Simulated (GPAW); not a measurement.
# Quasiparticle gap of CaO2 (I4/mmm) in GPAW

Aim: the G0W0 gap of CaO2 (I4/mmm) on LDA, step by step.

Method: LDA and many-body steps on it, plane waves, in GPAW 26.7.0.

Most raw output is cut from this account.

### 1. Set-up

It takes space group I4/mmm (No. 139, tetragonal). The conventional cell has a = 3.280 Å, b = 3.280 Å, c = 6.715 Å, α = 90.00°, β = 90.00°, γ = 90.00°. Ca has 10 O at 2.44 to 2.61 Å nearest. Nearest to O lie 1 O at 1.50 Å and 5 Ca at 2.44 to 2.61 Å. Farther neighbours and most contacts between anions are not listed.

The cell and positions are those that the Materials Project relaxed with its own functionals (PBE, PBE+U or r2SCAN), kept fixed.

### 2. Ground state

This step: GPAW 26.7.0; DFT, LDA, plane waves, PAW.

The ground-state density comes first.

Contents of run.py:

```python
import json
import numpy as np
from gpaw.mpi import world
from ase import Atoms
from gpaw import GPAW, PW, FermiDirac

atoms = Atoms(['Ca', 'O', 'O'],
    cell=[[-1.6401221511, 1.6401221511, 3.3575684600],
      [1.6401221511, -1.6401221511, 3.3575684600],
      [1.6401221511, 1.6401221511, -3.3575684600]],
    scaled_positions=[[0.5000000000, 0.5000000000, 0.0000000000],
      [0.8879509800, 0.8879509800, 0.0000000000],
      [0.1120490200, 0.1120490200, 0.0000000000]],
    pbc=(True, True, True))
calc = GPAW(mode=PW(600),
    xc='LDA',
    kpts={'size': (10, 10, 10), 'gamma': True},
    occupations=FermiDirac(0.001),
    nbands=-7,
    convergence={'density': 1e-6, 'bands': -3},
    maxiter=100,
    txt='gs.txt')
atoms.calc = calc
res = {'energy': atoms.get_potential_energy()}
kpts = calc.get_ibz_k_points()
res['kpts'] = kpts
res['eigenvalues'] = [calc.get_eigenvalues(kpt=k) for k in range(len(kpts))]
res['n_electrons'] = calc.get_number_of_electrons()
calc.write('gs.gpw')

if world.rank == 0:
    with open('result.json', 'w') as f:
        json.dump(res, f, default=lambda x: x.tolist())
```

Command:

```sh
$ mpirun -n 4 gpaw python run.py
```

Elapsed: 16 s, on 4 MPI ranks of Arm Neoverse V1, shared host; peak memory 0.67 GiB.

This step gave:

| Item | Value |
| --- | --- |
| total energy | -20.01 eV |
| gap | 2.747 eV |
| k of the valence top | 0.4, -0.4, 0.4 |
| k of the conduction bottom | 0.3, 0.3, -0.3 |
| least direct gap | 2.903 eV |

The gap is indirect, with the least direct gap 0.16 eV higher.

### 3. Bands along the symmetry lines

The cheap functional maps the bands first; the places of the edges decide which points the dearer methods must see.

Contents of run.py:

```python
import json
import numpy as np
from gpaw.mpi import world
from gpaw import GPAW

path = [[0.000000, 0.000000, 0.000000],
    [0.000000, 0.000000, 0.062500],
    [0.000000, 0.000000, 0.125000],
    [0.000000, 0.000000, 0.187500],
    [0.000000, 0.000000, 0.250000],
    [0.000000, 0.000000, 0.312500],
    [0.000000, 0.000000, 0.375000],
    [0.000000, 0.000000, 0.437500],
    [0.000000, 0.000000, 0.500000],
    [0.031250, 0.031250, 0.468750],
    [0.062500, 0.062500, 0.437500],
    [0.093750, 0.093750, 0.406250],
    [0.125000, 0.125000, 0.375000],
    [0.156250, 0.156250, 0.343750],
    [0.187500, 0.187500, 0.312500],
    [0.218750, 0.218750, 0.281250],
    [0.250000, 0.250000, 0.250000],
    [0.218750, 0.281250, 0.218750],
    [0.187500, 0.312500, 0.187500],
    [0.156250, 0.343750, 0.156250],
    [0.125000, 0.375000, 0.125000],
    [0.093750, 0.406250, 0.093750],
    [0.062500, 0.437500, 0.062500],
    [0.031250, 0.468750, 0.031250],
    [0.000000, 0.500000, 0.000000],
    [0.000000, 0.437500, 0.000000],
    [0.000000, 0.375000, 0.000000],
    [0.000000, 0.312500, 0.000000],
    [0.000000, 0.250000, 0.000000],
    [0.000000, 0.187500, 0.000000],
    [0.000000, 0.125000, 0.000000],
    [0.000000, 0.062500, 0.000000],
    [0.000000, 0.000000, 0.000000],
    [0.062500, 0.062500, -0.062500],
    [0.125000, 0.125000, -0.125000],
    [0.187500, 0.187500, -0.187500],
    [0.250000, 0.250000, -0.250000],
    [0.312500, 0.312500, -0.312500],
    [0.375000, 0.375000, -0.375000],
    [0.437500, 0.437500, -0.437500],
    [0.500000, 0.500000, -0.500000],
    [0.476207, 0.523793, -0.476207],
    [0.452414, 0.547586, -0.452414],
    [0.428620, 0.571380, -0.428620],
    [0.404827, 0.595173, -0.404827],
    [0.381034, 0.618966, -0.381034],
    [0.357241, 0.642759, -0.357241],
    [0.333448, 0.666552, -0.333448],
    [0.309654, 0.690346, -0.309654],
    [-0.309654, 0.309654, 0.309654],
    [-0.270948, 0.270948, 0.270948],
    [-0.232241, 0.232241, 0.232241],
    [-0.193534, 0.193534, 0.193534],
    [-0.154827, 0.154827, 0.154827],
    [-0.116120, 0.116120, 0.116120],
    [-0.077414, 0.077414, 0.077414],
    [-0.038707, 0.038707, 0.038707],
    [0.000000, 0.000000, 0.000000],
    [0.000000, 0.000000, 0.500000],
    [-0.014914, 0.014914, 0.500000],
    [-0.029827, 0.029827, 0.500000],
    [-0.044741, 0.044741, 0.500000],
    [-0.059654, 0.059654, 0.500000],
    [-0.074568, 0.074568, 0.500000],
    [-0.089482, 0.089482, 0.500000],
    [-0.104395, 0.104395, 0.500000],
    [-0.119309, 0.119309, 0.500000],
    [0.500000, 0.500000, -0.119309],
    [0.500000, 0.500000, -0.166895],
    [0.500000, 0.500000, -0.214482],
    [0.500000, 0.500000, -0.262068],
    [0.500000, 0.500000, -0.309654],
    [0.500000, 0.500000, -0.357241],
    [0.500000, 0.500000, -0.404827],
    [0.500000, 0.500000, -0.452414],
    [0.500000, 0.500000, -0.500000]]
calc = GPAW('gs.gpw').fixed_density(kpts=path,
    symmetry='off',
    nbands=21,
    convergence={'bands': 17},
    txt='bands.txt')
res = {}
kpts = calc.get_ibz_k_points()
res['kpts'] = kpts
res['eigenvalues'] = [calc.get_eigenvalues(kpt=k) for k in range(len(kpts))]
res['n_electrons'] = calc.get_number_of_electrons()

if world.rank == 0:
    with open('result.json', 'w') as f:
        json.dump(res, f, default=lambda x: x.tolist())
```

Command:

```sh
$ mpirun -n 4 gpaw python run.py
```

The job ended after 12 s (4 MPI ranks; peak memory 0.71 GiB; 46 s of CPU time).

This step gave:

* gap: 2.730 eV
* k of the valence top: 0.4048, 0.5952, -0.4048
* k of the conduction bottom: 0.3125, 0.3125, -0.3125
* least direct gap: 2.912 eV

The gap is 2.730 eV, −0.017 eV from the run before at this level.

The electronic bands at the labelled points (eV, zero at the top of the highest filled band):

| point | band 8 | band 9 | band 10 | band 11 | band 12 | band 13 | band 14 | band 15 |
| --- | --- | --- | --- | --- | --- | --- | --- | --- |
| Γ | -3.43 | -3.43 | -1.17 | -1.17 | 3.52 | 4.39 | 5.47 | 6.75 |
| halfway | -4.72 | -3.77 | -2.02 | -0.47 | 4.21 | 5.90 | 6.59 | 6.73 |
| X | -4.76 | -3.89 | -2.74 | -0.70 | 3.92 | 7.03 | 7.31 | 7.53 |
| halfway | -4.69 | -4.13 | -2.34 | -0.96 | 3.51 | 7.03 | 7.50 | 7.51 |
| P | -4.47 | -4.47 | -1.60 | -1.60 | 3.17 | 7.03 | 7.47 | 7.47 |
| halfway | -4.93 | -4.41 | -1.30 | -1.03 | 3.08 | 6.59 | 7.13 | 7.17 |
| N | -5.43 | -4.44 | -0.94 | -0.24 | 2.97 | 5.61 | 6.35 | 6.82 |
| halfway | -4.45 | -3.97 | -1.14 | -0.73 | 3.65 | 4.74 | 6.56 | 6.99 |
| Γ | -3.43 | -3.43 | -1.17 | -1.17 | 3.52 | 4.39 | 5.47 | 6.75 |
| halfway | -3.71 | -3.71 | -0.55 | -0.55 | 2.89 | 3.19 | 5.79 | 6.94 |
| M | -3.90 | -3.90 | -0.02 | -0.02 | 2.91 | 2.92 | 6.06 | 7.02 |
| halfway | -4.35 | -4.10 | -0.33 | 0.00 | 3.19 | 3.81 | 6.48 | 6.75 |
| S | -4.82 | -4.41 | -0.91 | -0.08 | 3.71 | 5.70 | 5.86 | 6.69 |
| jump to S0 | -4.82 | -4.41 | -0.91 | -0.08 | 3.71 | 5.70 | 5.86 | 6.69 |
| halfway | -4.61 | -4.09 | -1.34 | -0.72 | 4.21 | 5.32 | 6.55 | 6.74 |
| Γ | -3.43 | -3.43 | -1.17 | -1.17 | 3.52 | 4.39 | 5.47 | 6.75 |
| jump to X | -4.76 | -3.89 | -2.74 | -0.70 | 3.92 | 7.03 | 7.31 | 7.53 |
| halfway | -4.74 | -3.99 | -2.61 | -0.68 | 3.90 | 7.11 | 7.29 | 7.41 |
| R | -4.69 | -4.25 | -2.26 | -0.61 | 3.83 | 7.08 | 7.17 | 7.33 |
| jump to G | -4.69 | -4.25 | -2.26 | -0.61 | 3.83 | 7.08 | 7.17 | 7.33 |
| halfway | -4.50 | -4.30 | -0.59 | -0.23 | 3.39 | 4.60 | 6.37 | 6.66 |
| M | -3.90 | -3.90 | -0.02 | -0.02 | 2.91 | 2.92 | 6.06 | 7.02 |

### 4. Empty states on the mesh, 4×4×4 mesh, 131 bands

The sums over transitions need many empty states on a uniform mesh; this step solves for them.

Contents of run.py:

```python
import json
import numpy as np
from gpaw.mpi import world
from gpaw import GPAW

calc = GPAW('gs.gpw').fixed_density(kpts={'size': (4, 4, 4), 'gamma': True},
    parallel={'domain': 1, 'band': 1},
    txt='nscf.txt')
calc.diagonalize_full_hamiltonian(nbands=131)
calc.write('full.gpw', mode='all')
res = {}
kpts = calc.get_ibz_k_points()
res['kpts'] = kpts
res['eigenvalues'] = [calc.get_eigenvalues(kpt=k) for k in range(len(kpts))]
res['n_electrons'] = calc.get_number_of_electrons()

if world.rank == 0:
    with open('result.json', 'w') as f:
        json.dump(res, f, default=lambda x: x.tolist())
```

Command:

```sh
$ mpirun -n 4 gpaw python run.py
```

The job ended after 15 s (4 MPI ranks; peak memory 1.1 GiB; 60 s of CPU time).

Numbers from this step:

| Quantity | Value |
| --- | --- |
| gap | 2.908 eV |
| k of the valence top | 0.5, 0.5, 0.5 |
| k of the conduction bottom | 0.25, 0.25, -0.25 |
| least direct gap | 2.927 eV |
| k points computed | 13 |
| lowest point of the top converged band, above the valence top | 116.2992 eV |

On this mesh the gap is 2.908 eV. The earlier step found 2.747 eV, so this mesh misses an edge.

### 5. Screening and self-energy, 4×4×4 mesh, 56 bands, screening to 78 eV

G0W0 replaces the xc potential by the self-energy, built once from these orbitals. Only a window of levels is corrected, while the sums run over the empty bands that the input names.

This step: G0W0 on LDA, plane waves, PAW.

Contents of run.py:

```python
import json
import numpy as np
from gpaw.mpi import world
from gpaw.response.g0w0 import G0W0

gw = G0W0('full.gpw',
    filename='gw',
    kpts=[0, 4, 12],
    bands=(9, 13),
    ecut=78,
    nbands=56,
    integrate_gamma='WS',
    ppa=True)
gw.calculate()
res = {mode: {k: v for k, v in r.items() if k != 'sigma_eskwn'}
       for mode, r in gw.all_results.items()}

if world.rank == 0:
    with open('result.json', 'w') as f:
        json.dump(res, f, default=lambda x: x.tolist())
```

Command:

```sh
$ mpirun -n 4 gpaw python run.py
```

Wall time 27 s (4 MPI ranks); peak memory 1.2 GiB.

Numbers from this step:

- G0W0 gap on the points computed: 5.901 eV
- least direct G0W0 gap on the computed points: 5.901 eV
- Z at the valence top: 0.7956
- Z at the conduction bottom: 0.8088
- starting gap on the mesh: 2.908 eV
- k of the valence top: 0.5, 0.5, 0.5
- k of the conduction bottom: 0.5, 0.5, 0.5

The gap on the mesh goes from 2.91 eV to 5.90 eV, a correction of +2.99 eV. The start differs from the 2.75 eV found before because the two sample other k points.

Limits: finite bands, cutoff and mesh; coarse k mesh. v1 is the top filled band, c1 the lowest empty one. The levels before and after the correction (eV, zero at the valence-band top of each column):

|  | conduction bottom | valence top |
| --- | --- | --- |
| Kohn-Sham | 2.91 | 0.00 |
| G0W0 | 5.90 | 0.00 |

|  | level | energy (eV) |
| --- | --- | --- |
| Kohn-Sham | (0.5 0.5 0.5) v2-v1 | 0.000 |
| Kohn-Sham | (0.5 0.5 0.5) c1 | 2.927 |
| Kohn-Sham | (0.5 0.5 0.5) c2 | 2.932 |
| G0W0 | (0.5 0.5 0.5) v2-v1 | 0.000 |
| G0W0 | (0.5 0.5 0.5) c1 | 5.943 |
| G0W0 | (0.5 0.5 0.5) c2 | 5.901 |

### 6. Where the time went

Times are wall times on 4 MPI ranks of Arm Neoverse V1, shared host, good to a factor of about two.

| step | time | share | memory (GiB) |
| --- | --- | --- | --- |
| ground state | 16 s | 23 % | 0.67 |
| bands along the symmetry lines | 12 s | 17 % | 0.71 |
| empty states on the mesh | 15 s | 22 % | 1.1 |
| screening and self-energy | 27 s | 38 % | 1.2 |

### 7. Outcome

| Quantity | Value |
| --- | --- |
| LDA gap | 2.73 eV, indirect |
| G0W0 gap on the mesh | 5.90 eV |
| G0W0 gap over the zone (rigid shift) | 5.72 eV |
| GW settings | 4×4×4 mesh, 56 bands, screening to 78 eV, Godby-Needs plasmon pole |
| known limits | not at the basis limit; coarse k mesh |

G0W0 moves the gap on the mesh from 2.91 eV to 5.90 eV (+2.99 eV), with Z of 0.80 and 0.81 at the edges. The mesh misses the band edges by 0.18 eV in all; a rigid shift gives 5.72 eV for the zone. Only 3 of the mesh's irreducible points were corrected, so a valley elsewhere could overtake. The dearest step here is «screening and self-energy». Bands and cutoff are finite, so the gap is not at the basis limit. The miss can reach some tenths of an eV and take either sign; the mesh is an error of its own. These stock PAW sets were not made for GW. In the G0W0 run levels were corrected at 3 k points alone, so a gap called «on the mesh» is the least over those, and an edge elsewhere would be missed. A denser mesh or path gives a starting gap of 2.73 eV: the GW mesh misses a band edge, so its gaps are not the fundamental one. The 4×4×4 mesh is coarse for this cell, which bears on the long-range parts of exchange and screening.

[Paths, hosts, dates, memory and timing lines, banners, echoed tables and standing remarks are left out of the program output.]

[Logs are printed without paths, hosts, clocks, repeated set-up lines and the standing remarks that a program may print on its own settings, such as how far it seeks lower states.]

[Runs of the session that timed out or met a known fault of the program may be left out.]

[Hosts, paths, dates, database ids (printed as entryN), source tags and the programs' standing remarks are cut or masked in the printed files.]
